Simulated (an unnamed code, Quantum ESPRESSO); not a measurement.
# TlCl (Fm-3m): third-order response, part 3 of 3

Aim: Raman and infrared lines of TlCl (Fm-3m).

Quantum ESPRESSO 8.0 development, patched; DFT LDA, scalar-relativistic, plane waves, PseudoDojo norm-conserving pseudopotentials.

So far, mean static dielectric tensor (ions relaxed, fixed cell): step 6 (zone-centre analysis) 17.4. The relaxed cell has a = 6.194 Å (conventional setting).

## (9) Modes along a direction of q (1 0 0)

A longitudinal polar mode sets up a macroscopic field that stiffens it; the term hangs on the direction from which q goes to zero.

The input, dynmat.in:

```
&input
   fildyn = 'g.dyn'
   asr = 'simple'
   fileig = 'dynmat.eig'
   q(1) = 1.0
   q(2) = 0.0
   q(3) = 0.0
/
```

Started as:

```
$ dynmat.x -in dynmat.in > dynmat.out
```

Output:

```text
[banner, memory and clock lines left out]
Program DYNMAT v.8.0dev

     Reading Dynamical Matrix from file g.dyn
     ...Force constants read
     ...epsilon and Z* read
     ...Raman cross sections read

     Polarizability (A^3 units)
     multiply by 0.411982 for Clausius-Mossotti correction (not under assume_isolated = 'mt')
        20.243514   -0.000000    0.000000
        -0.000000   20.243514   -0.000000
         0.000000   -0.000000   20.243514

     IR activities are in (D/A)^2/amu units

# mode   [cm-1]    [THz]      IR
    1     -0.00   -0.0000    0.0000
    2     -0.00   -0.0000    0.0000
    3      0.00    0.0000    0.0000
    4     90.36    2.7091    2.7642
    5     90.36    2.7091    2.7642
    6    164.18    4.9218    2.7642
```

Numbers from this step:

* highest mode moved by the LO-TO term: 164.2 cm⁻¹

Zone-centre frequencies as printed; negative means imaginary. Modes:

```tsv
mode	frequency (cm⁻¹)
1	0
2	0
3	0
4	90.36
5	90.36
6	164.2
```

The field moves one mode, from 90 to 164 cm⁻¹; the others stay.

## (10) A second program

The same cell goes through another code at the same cutoff. The files are of one family, but the unnamed code's library holds files of its own making for some heavy elements, so those for Tl may differ. Its k mesh is centred on Γ.

This step: DFT LDA, scalar-relativistic, plane waves, norm-conserving pseudopotentials of its library (PseudoDojo's, some remade) (unnamed code).

The input, input.yaml:

```yaml
crystal:
  lattice:
    - [-3.097021451, 0.0, 3.097021451]
    - [0.0, 3.097021451, 3.097021451]
    - [-3.097021451, 3.097021451, 0.0]
  atoms:
    - { symbol: Tl, position: [0.0, 0.0, 0.0] }
    - { symbol: Cl, position: [0.5, 0.5, 0.5] }
kpoints:
  mp_grid: { grid: [6, 6, 6] }
hamiltonian:
  xc: lda
  pseudopotentials: { kind: nc, accuracy: standard }
scf:
  occupations: { method: fixed }
output:
  eigenvalues: true
basis:
  ecutwfc: 843.553
phonons:
  method: dfpt
  dielectric: true
  rigid_motions: translations
  raman: true
```

Started as:

```
$ dft run input.yaml --threads 2 --pin off --max-ram 4096MiB --backend cpu --events-out ev --progress --plain --runs-dir out
```

Output:

```text
Engine: dft, x86_64-unknown-linux-gnu
Pseudopotentials: kind: nc
Pseudopotential: Tl, nc, valence charge 13, recommended cutoff 843.552974 eV (normal), Tl.nc.paw (PseudoDojo's, or run here from an input of PseudoDojo's; its table is named by hamiltonian.pseudopotentials.accuracy)
Pseudopotential: Cl, nc, valence charge 7, recommended cutoff 761.918815 eV (normal), Cl.nc.paw (PseudoDojo's, or run here from an input of PseudoDojo's; its table is named by hamiltonian.pseudopotentials.accuracy)
Functional definition: SPW92
  exchange = slater_x
  correlation = pw_c
Crystal: 2 atoms, lattice volume = 59.410 Å³
Basis set: ecut = 843.553 eV, 3287 PW (Γ), exchange–correlation on 90×90×90 points (8 copies of the dense FFT grid, shifted against one another)
Bands: 14, of which v1, the nominal top of the filled ones, is band 10 counted from 1 (9 counted from 0)
Symmetry: 48 space group operations
k-points: 30 of 216 (irreducible under 8 space group operations, time reversal used)
Non-local potential: Tl, projectors of the file, l = 0: 2, l = 1: 2, l = 2: 2
Non-local potential: Cl, projectors of the file, l = 0: 2, l = 1: 2, l = 2: 2
Initial density: superposition of atomic densities (chi_scale 0.1, normalization cell, long waves kept (reshape's long-wave potential 0.00 eV rms))
Initial wavefunctions: pseudopotential atomic-orbital guess
Functional: x = slater, c = lda
SCF iter   1: F=—  HF=-2099.841490 eV  |F-HF|=—  |Δ(HF+E_count)|=         —  Δρ=4.49e-2  dr2=2.09e0  ethr=3.10e-3  ⟨swp⟩=5.1  Hψ=2242  notcnv=0  defer=43
preconditioner: auto → none  [insulator: Δε(μ)=1.232 eV  Ē_g=13.724 eV  n_scr=14 (ndim 8)  ℏωp=21.5 eV  f_vac=0.000  ε∞_Penn≈3.5]
SCF iter   2: F=—  HF=-2099.159395 eV  |F-HF|=—  |Δ(HF+E_count)|=   6.82e-1  Δρ=1.65e-2  dr2=2.57e-1  ethr=3.10e-3  ⟨swp⟩=3.0  Hψ=1163  notcnv=0  defer=26
SCF iter   3: F=—  HF=-2099.076657 eV  |F-HF|=—  |Δ(HF+E_count)|=   8.27e-2  Δρ=3.84e-3  dr2=8.10e-3  ethr=1.28e-3  ⟨swp⟩=3.0  Hψ=875  notcnv=0  defer=49
SCF iter   4: F=—  HF=-2099.074709 eV  |F-HF|=—  |Δ(HF+E_count)|=   1.95e-3  Δρ=9.40e-4  dr2=5.09e-4  ethr=4.05e-5  ⟨swp⟩=2.7  Hψ=692  notcnv=0  defer=52
SCF iter   5: F=—  HF=-2099.074661 eV  |F-HF|=—  |Δ(HF+E_count)|=   4.88e-5  Δρ=1.07e-4  dr2=5.31e-6  ethr=2.55e-6  ⟨swp⟩=2.6  Hψ=692  notcnv=0  defer=52
SCF iter   6: F=—  HF=-2099.074661 eV  |F-HF|=—  |Δ(HF+E_count)|=   8.77e-8  Δρ=2.39e-5  dr2=3.85e-7  ethr=2.66e-8  ⟨swp⟩=2.4  Hψ=712  notcnv=0  defer=41
SCF iter   7: F=—  HF=-2099.074711 eV  |F-HF|=—  |Δ(HF+E_count)|=   5.02e-5  Δρ=3.57e-6  dr2=9.20e-9  ethr=1.92e-9  ⟨swp⟩=2.0  Hψ=720  notcnv=0  defer=21
SCF iter   8: F=—  HF=-2099.074711 eV  |F-HF|=—  |Δ(HF+E_count)|=   3.15e-9  Δρ=1.20e-6  dr2=1.33e-9  ethr=4.60e-11  ⟨swp⟩=2.2  Hψ=693  notcnv=0  defer=21
SCF iter   9: F=-2099.074711 eV  HF=-2099.074711 eV  |F-HF|=2.73e-12  |Δ(HF+E_count)|=  4.95e-10  Δρ=8.59e-8  dr2=4.35e-12  ethr=1.00e-12  ⟨swp⟩=10.2  Hψ=3664  notcnv=0
SCF 1 converged in 9 iterations: F = -2099.074711 eV  dr2 = 4.35e-12
NSCF: frozen V_eff on 3 k-points
DFPT response loops at Γ: preconditioner auto → none (the input reference at scf.mixing.eps_inf says where Resta's filter doesn't serve); β = 0.50; Broyden in place of MSR1
── the response to a field inside a basis, on 10×10×10 k-points: an SCF that follows is theirs, and a resumed run solves both again ──
Bands: 11, of which v1, the nominal top of the filled ones, is band 10 counted from 1 (9 counted from 0)
k-points: 110
Initial density: handed on by an earlier stage of this run
Initial wavefunctions: pseudopotential atomic-orbital guess (no wavefunctions were taken with the density)
Eigensolver: Dense (110 Hₖ)
SCF iter   1: F=—  HF=-2099.072797 eV  |F-HF|=—  |Δ(HF+E_count)|=         —  Δρ=6.62e-5  dr2=4.99e-7  ethr=1.00e-1
preconditioner: auto → none  [insulator: Δε(μ)=1.814 eV  Ē_g=11.037 eV  n_scr=14 (ndim 8)  ℏωp=21.5 eV  f_vac=0.039  ε∞_Penn≈4.8]
SCF iter   2: F=—  HF=-2099.072797 eV  |F-HF|=—  |Δ(HF+E_count)|=   2.44e-7  Δρ=3.31e-5  dr2=8.02e-8  ethr=2.49e-9
SCF iter   3: F=—  HF=-2099.072797 eV  |F-HF|=—  |Δ(HF+E_count)|=   8.24e-8  Δρ=1.38e-5  dr2=1.71e-8  ethr=4.01e-10
SCF iter   4: F=—  HF=-2099.072797 eV  |F-HF|=—  |Δ(HF+E_count)|=   1.79e-8  Δρ=1.07e-6  dr2=1.59e-10  ethr=8.55e-11
SCF iter   5: F=-2099.072797 eV  HF=-2099.072797 eV  |F-HF|=5.46e-12  |Δ(HF+E_count)|=  5.05e-11  Δρ=2.46e-7  dr2=5.22e-12  ethr=1.00e-12
SCF 1 converged in 5 iterations: F = -2099.072797 eV  dr2 = 5.22e-12
DFPT response loops at Γ: mixed as the last ones told, above
DFPT response loops at Γ: mixed as the last ones told, above
WARN: field response: ε∞ stands inside a basis, on 10×10×10 points; the force constants stand on the 6×6×6 k-mesh, whose period is 13.06 times the interband length at k = (0.0000, 0.0000, -0.5000), direct gap 1.730 eV, under 14: take them and everything formed from them as unconverged, and compare with a denser kpoints.mp_grid
SCF converged after 9 iterations
Free energy (F): -2099.074711 eV
Harris-Foulkes:  -2099.074711 eV  (|F-HF|=2.73e-12)
Internal energy: -2099.074711 eV  (E = F + TS)
E sigma→0 (E₀):  -2099.074711 eV
Fermi energy:    5.120210 eV
--- Per-component energies (eV) ---
  E_band       = -49.941959
  E_kinetic    = 1004.402701
  E_local      = -1259.396876  (includes V_loc(G=0)·N_el)
  E_nonlocal   = -224.433946
  E_hartree    = 409.157767
  E_xc         = -636.470902
  E_vxc        = -388.829364  (∫ρ·V_xc dr)
  E_ewald      = -1392.333455
  E_smearing   = -0.000000  (= −TS)
  E_closure    = -0.000000  (closes the sum)
  Σ components = -2099.074711   (vs F -2099.074711, Δ=0.00e0)
--- Band table (eV; the first three rows and the last of 30) ---
  k-point 0: bands = [... 6 lower, 0.6557, 2.6662, 2.6662, 2.6662, 12.1044, 12.1044, 12.1044, 13.5409]
  k-point 1: bands = [... 6 lower, 0.1490, 2.7258, 2.7258, 3.3164, 10.0830, 11.0936, 11.0936, 13.3649]
  k-point 2: bands = [... 6 lower, -0.5104, 2.8542, 2.8542, 4.4062, 7.9191, 9.9018, 9.9018, 13.6230]
  k-point 29: bands = [... 6 lower, 1.1154, 1.1658, 2.0862, 2.0862, 9.9843, 10.8975, 11.3656, 11.3656]
--- Phonons (Γ-DFPT): 2 representative perturbations + reference, on 30 of 216 k-points (Σ response iterations 6) ---
  k mesh reduced under 8 symmetry operations, with k and −k counted as one. Each operation leaves every solved perturbation unchanged. A smaller set is not considered because the run solves the response to a homogeneous field
  ASR residual: 9.103e-5 → 0.000e0 eV/Å²; symmetrization residual: 3.577e-6 eV/Å²
  ASR residual per site (eV/Å²): 9.10e-5 1.54e-5
  Γ frequencies (cm⁻¹): 0.00 0.00 0.00 90.36 90.36 90.36
  ε∞ (high-frequency dielectric tensor):
        5.151135     0.000000     0.000000
        0.000000     5.151135    -0.000000
        0.000000    -0.000000     5.151135
  ε⁰ (static dielectric tensor: ions relaxed, cell fixed):
       17.490790    -0.000000    -0.000000
       -0.000000    17.490790    -0.000000
       -0.000000    -0.000000    17.490790
  ε⁰ − ε∞ (ionic part):
       12.339655    -0.000000    -0.000000
       -0.000000    12.339655    -0.000000
       -0.000000    -0.000000    12.339655
  softest optical mode at Γ: 90.36 cm⁻¹; the repairs (sum rule, projections) moved no ω² at Γ by more than (0.53 cm⁻¹)²
  Born effective charges Z* (e; rows j = field, columns β = displacement):
    site 0:
         1.91697    0.00000   -0.00000
        -0.00000    1.91697   -0.00000
        -0.00000    0.00000    1.91697
    site 1:
        -1.91697   -0.00000    0.00000
         0.00000   -1.91697    0.00000
         0.00000   -0.00000   -1.91697
  Z* charge neutrality: 5.048e-4 e pre-enforcement
  solved inside a basis spanned on kpoints, on 10×10×10 k-points transformed towards the longest dipole: ε∞ is read to err by 1.5e-2, Z* by 1.4e-2 e (field_mesh: kpoints solves on kpoints); Z* is corrected for what the basis lacks
  Raman tensors (in the event stream and the table raman_tensors.tsv): an entry may err by 4.3e-3 Å², one of the second-order susceptibility by 3.3e-19 pm/V (basis, points and sum rule); their sum over the sites missed zero by 1.126e-20 Å² ahead of its enforcement
  optical modes at Γ without the LO–TO term, one row a degenerate level:
      ω (cm⁻¹)  modes    IR ((D/Å)²/amu)  static Raman (Å⁴/amu)  depolarisation
         90.36      3             8.4191                 0.0000               —
  optical modes at Γ + LO–TO along q̂ = [1.0000, 0.0000, 0.0000]:
      ω (cm⁻¹)  modes    IR ((D/Å)²/amu)  static Raman (Å⁴/amu)  depolarisation
         90.36      2             5.6127                 0.0000               —
        166.50      1             2.8064                 0.0000               —
  optical modes at Γ + LO–TO along q̂ = [0.0000, 1.0000, 0.0000]:
      ω (cm⁻¹)  modes    IR ((D/Å)²/amu)  static Raman (Å⁴/amu)  depolarisation
         90.36      2             5.6127                 0.0000               —
        166.50      1             2.8064                 0.0000               —
  optical modes at Γ + LO–TO along q̂ = [0.0000, 0.0000, 1.0000]:
      ω (cm⁻¹)  modes    IR ((D/Å)²/amu)  static Raman (Å⁴/amu)  depolarisation
         90.36      2             5.6127                 0.0000               —
        166.50      1             2.8064                 0.0000               —
```

The job ended after 2.2 min (2 threads; peak memory 1.2 GiB).

Read from the output:

```
sum-rule residual before enforcement             : 9.10e-5 eV/Å²
miss of the charge sum rule                      : 5.05e-4 e
estimated error of the dielectric tensor         : 0.01471
estimated error of the Born charges              : 0.01373 e
mean high-frequency dielectric constant          : 5.151
largest Born charge in size (third of the trace) : 1.917 e
mean static dielectric constant                  : 17.49
highest mode moved by the LO-TO term             : 166.5 cm⁻¹
```

Transverse modes. Lines of the infrared spectrum (strongest = 100):

```tsv
position (cm⁻¹)	label	IR intensity ((D/Å)²/amu), degenerate modes summed, relative
90	T1u	100
```

The log warns that the force constants on this k mesh are to be taken as unconverged.

## (11) Side by side: QE PseudoDojo and the unnamed code, library NC

Numbers from this step:

```yaml
root_mean_square_difference: 0 cm⁻¹
largest_difference: 0 cm⁻¹
```

Frequencies side by side, by row:

```tsv
q (reciprocal lattice)	mode	QE PseudoDojo (cm⁻¹)	unnamed code, library NC (cm⁻¹)
0 0 0	1	0	0
0 0 0	2	0	0
0 0 0	3	0	0
0 0 0	4	90.36	90.36
0 0 0	5	90.36	90.36
0 0 0	6	90.36	90.36
```

The two runs side by side. Further quantities:

```tsv
quantity	QE PseudoDojo	unnamed code, library NC
mean ε∞	5.282	5.151
largest Born charge in size (e; the first before, the second after the charge sum rule)	1.91	1.917
summed IR intensity ((D/Å)²/amu)	8.293	8.419
```

At the zone centre the largest difference (acoustic modes at Γ apart) is 0.01 % of the highest mode; ε∞ differs by 2.5 %.

## (12) Outcome

```yaml
space_group_after_relaxation: Fm-3m
volume_per_atom: 29.7 Å³
gap_on_the_k_mesh: 1.73 eV
highest_optical_zone_centre_mode_no_lo_to_term: 90.4 cm⁻¹
highest_mode_moved_by_the_lo_to_term: 164.2 cm⁻¹
mean_high_frequency_dielectric_constant: 5.28
largest_born_charge_in_size_third_of_the_trace: 1.91 e
mean_static_dielectric_constant: 17.4
imaginary_optical_modes_at_the_zone_centre_no_q_mesh_in_this_session: none
largest_difference_from_dft_library_nc: 0 cm⁻¹
```

What this shows: No mode is Raman active in this structure; the strongest infrared line lies at 90 cm⁻¹. At the LDA level the optical modes of TlCl (Fm-3m) at the zone centre (no LO-TO term) lie at 90 cm⁻¹. Along the directions run, the highest mode that the macroscopic field moves lies at 164 cm⁻¹. Lattice motion raises the mean dielectric constant from 5.282 to 17.43. The Born charge of Cl is -1.910 e against a formal charge of -1: displacements drive charge along the bonds, a mark of mixed ionic and covalent bonding and of large LO-TO splittings. The Lyddane-Sachs-Teller relation holds: (ωLO/ωTO)² is 3.30 and ε₀/ε∞ is 3.30. QE PseudoDojo and the unnamed code, library NC agree to 0.01 cm⁻¹ (0.01 % of the highest mode compared) on all solved modes but the acoustic ones at Γ, without the LO-TO term. The highest LO mode, which hangs on the field response, is 164 against 166 cm⁻¹. These are harmonic frequencies at zero temperature: anharmonic shifts and linewidths and thermal expansion are left out. Spin-orbit coupling is left out, which can matter for the heavy elements here. The unnamed code's log warns that force constants on this k mesh are to be taken as unconverged, an error that the frequencies of both programs share. The build is a development version in which the Raman tensors of release 7.5 are mended; dynmat.x leaves out the electro-optic term of LO lines. The structure comes from a database and need not be the phase that is stable at ambient conditions.

[Host names and launcher messages were left out of these logs when they were recorded.]

[Logs are printed without paths, hosts, clocks, repeated set-up lines and the standing remarks that a program may print on its own settings, such as how far it seeks lower states.]

[Hosts, paths, dates, database ids (printed as entryN), source tags and the programs' standing remarks are cut or masked in the printed files.]
